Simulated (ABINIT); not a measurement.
Two runs on CdS (Greenockite).

```cif
data_structure
_symmetry_space_group_name_H-M 'P 1'
_symmetry_Int_Tables_number 1
_cell_length_a 4.1370
_cell_length_b 4.1370
_cell_length_c 6.7144
_cell_angle_alpha 90.000
_cell_angle_beta 90.000
_cell_angle_gamma 120.000
_cell_volume 99.52
loop_
_atom_site_label
_atom_site_type_symbol
_atom_site_fract_x
_atom_site_fract_y
_atom_site_fract_z
_atom_site_occupancy
Cd1 Cd 0.66667 0.33333 0.00000 1
Cd2 Cd 0.33333 0.66667 0.50000 1
S3 S 0.66667 0.33333 0.37500 1
S4 S 0.33333 0.66667 0.87500 1
```

The cell and positions come from the Crystallography Open Database and are kept as given unless a step says otherwise.

The first (ABINIT, G0W0 on PBE, norm-conserving files, 3×3×2 mesh, 83 bands, screening to 50.3 eV, Godby-Needs plasmon pole) moved the gap on the mesh from 1.20 eV to 2.03 eV.

**Question.** What gap does the second give (ABINIT, G0W0 on PBE, norm-conserving files, 3×3×2 mesh, 341 bands, screening to 157 eV, Godby-Needs plasmon pole)?

2.09 eV, that is +0.06 eV from the first. More bands and a higher cutoff deepen the correlation part, unequally for the two edges.

In the G0W0 run levels were corrected at 2 k points alone, so a gap called «on the mesh» is the least over those, and an edge elsewhere would be missed.

The 3×3×2 mesh is coarse for this cell, which bears on the long-range parts of exchange and screening.

Wall times in the study that this comes from, which may hold more runs than are used here (ABINIT, PBE, CdS, 4 atoms, cutoff 47 Ha), all on 4 MPI ranks of Arm Neoverse V1, shared host:

| run | k-mesh | bands | screening cutoff | frequencies | wall time |
| --- | --- | --- | --- | --- | --- |
| SCF | 3×3×4 | – | – | – | 53 s |
| states at fixed density | 3×3×2 | 531 | – | – | 21 min |
| screening | 3×3×2 | 83 | 1.9 Ha | plasmon pole | 26 s |
| G0W0 self-energy | 3×3×2 | 83 | 1.9 Ha | plasmon pole | 5.5 s |
| screening | 3×3×2 | 341 | 5.8 Ha | plasmon pole | 3.5 min |
| G0W0 self-energy | 3×3×2 | 341 | 5.8 Ha | plasmon pole | 55 s |

Each time is that of one step. Some steps read the files of earlier runs, which need not all be listed here.

[Paths, hosts, dates, memory and timing lines, banners, echoed tables and standing remarks are left out of the program output.]

[Logs are printed without paths, hosts, clocks, repeated set-up lines and the standing remarks that a program may print on its own settings, such as how far it seeks lower states.]

[Runs of the session that timed out or met a known fault of the program may be left out.]

[Hosts, paths, dates, database ids (printed as entryN), source tags and the programs' standing remarks are cut or masked in the printed files.]

[G0W0 gaps are taken among the corrected bands and points alone; a level outside them can change the order at an edge.]

[Where the unnamed code stands beside ABINIT at settings called matched, ABINIT's density can come from a denser mesh and the files from another edition; pairs whose starting gaps differed by over 0.03 eV were left out, so agreement reads better than it is.]
